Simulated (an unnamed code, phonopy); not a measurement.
Records of electronic-structure calculations.

KBr (Fm-3m): thermal expansion from first principles. Symmetry: Fm-3m, No. 225, cubic system. Conventional cell: a = 6.372 Å, b = 6.372 Å, c = 6.372 Å, α = 90.00°, β = 90.00°, γ = 90.00°. K has 6 Br at 3.19 Å nearest. Br has 6 K at 3.19 Å nearest. Farther neighbours and most contacts between anions are not listed. The calculation used DFT LDA, scalar-relativistic, plane waves, PAW in the unnamed code and phonopy 4.10.0, with cutoff 487.2 eV, 4×4×4 k-mesh, fixed occupations, highest temperature 500 K, menu sort converge, 4×4×4 q-mesh in one of its runs. The settings of these figures are LDA, 487.2 eV, k 4×4×4, q 4×4×4 and the volume expansion coefficient at 298 K is 115.0 1e-6/K. The C_P at 298 K is 25.8 J/mol-atom/K, the entropy at 298 K is 47.11 J/mol-atom/K and the isothermal bulk modulus at 298 K is 16.76 GPa. The Grüneisen parameter at 298 K is 1.583. The volume at 298 K is 33.40 Å³/atom. The principal linear expansion coefficients at 298 K are 38.32, 38.32, 38.32 1e-6/K. It took 9 runs, 8.8 min in all on 4 threads of Intel Xeon Platinum 8375C at 2.90GHz (Ice Lake), shared host (the runs of this entry). Near room temperature KBr expands by 115 × 10⁻⁶/K in volume by LDA, with C_P = 25.8 J/(mol K) per mole of atoms and B_T = 16.8 GPa. C_P at room temperature is 103 % of the classical 3R an atom; C_V is 98 %, and the rest is expansion work. The program's warnings: thermal expansion settings.

[Hosts, paths, dates, database ids (printed as entryN), source tags and the programs' standing remarks are cut or masked in the printed files.]

[A step with changed settings may run another functional than the one named; its input shows which.]
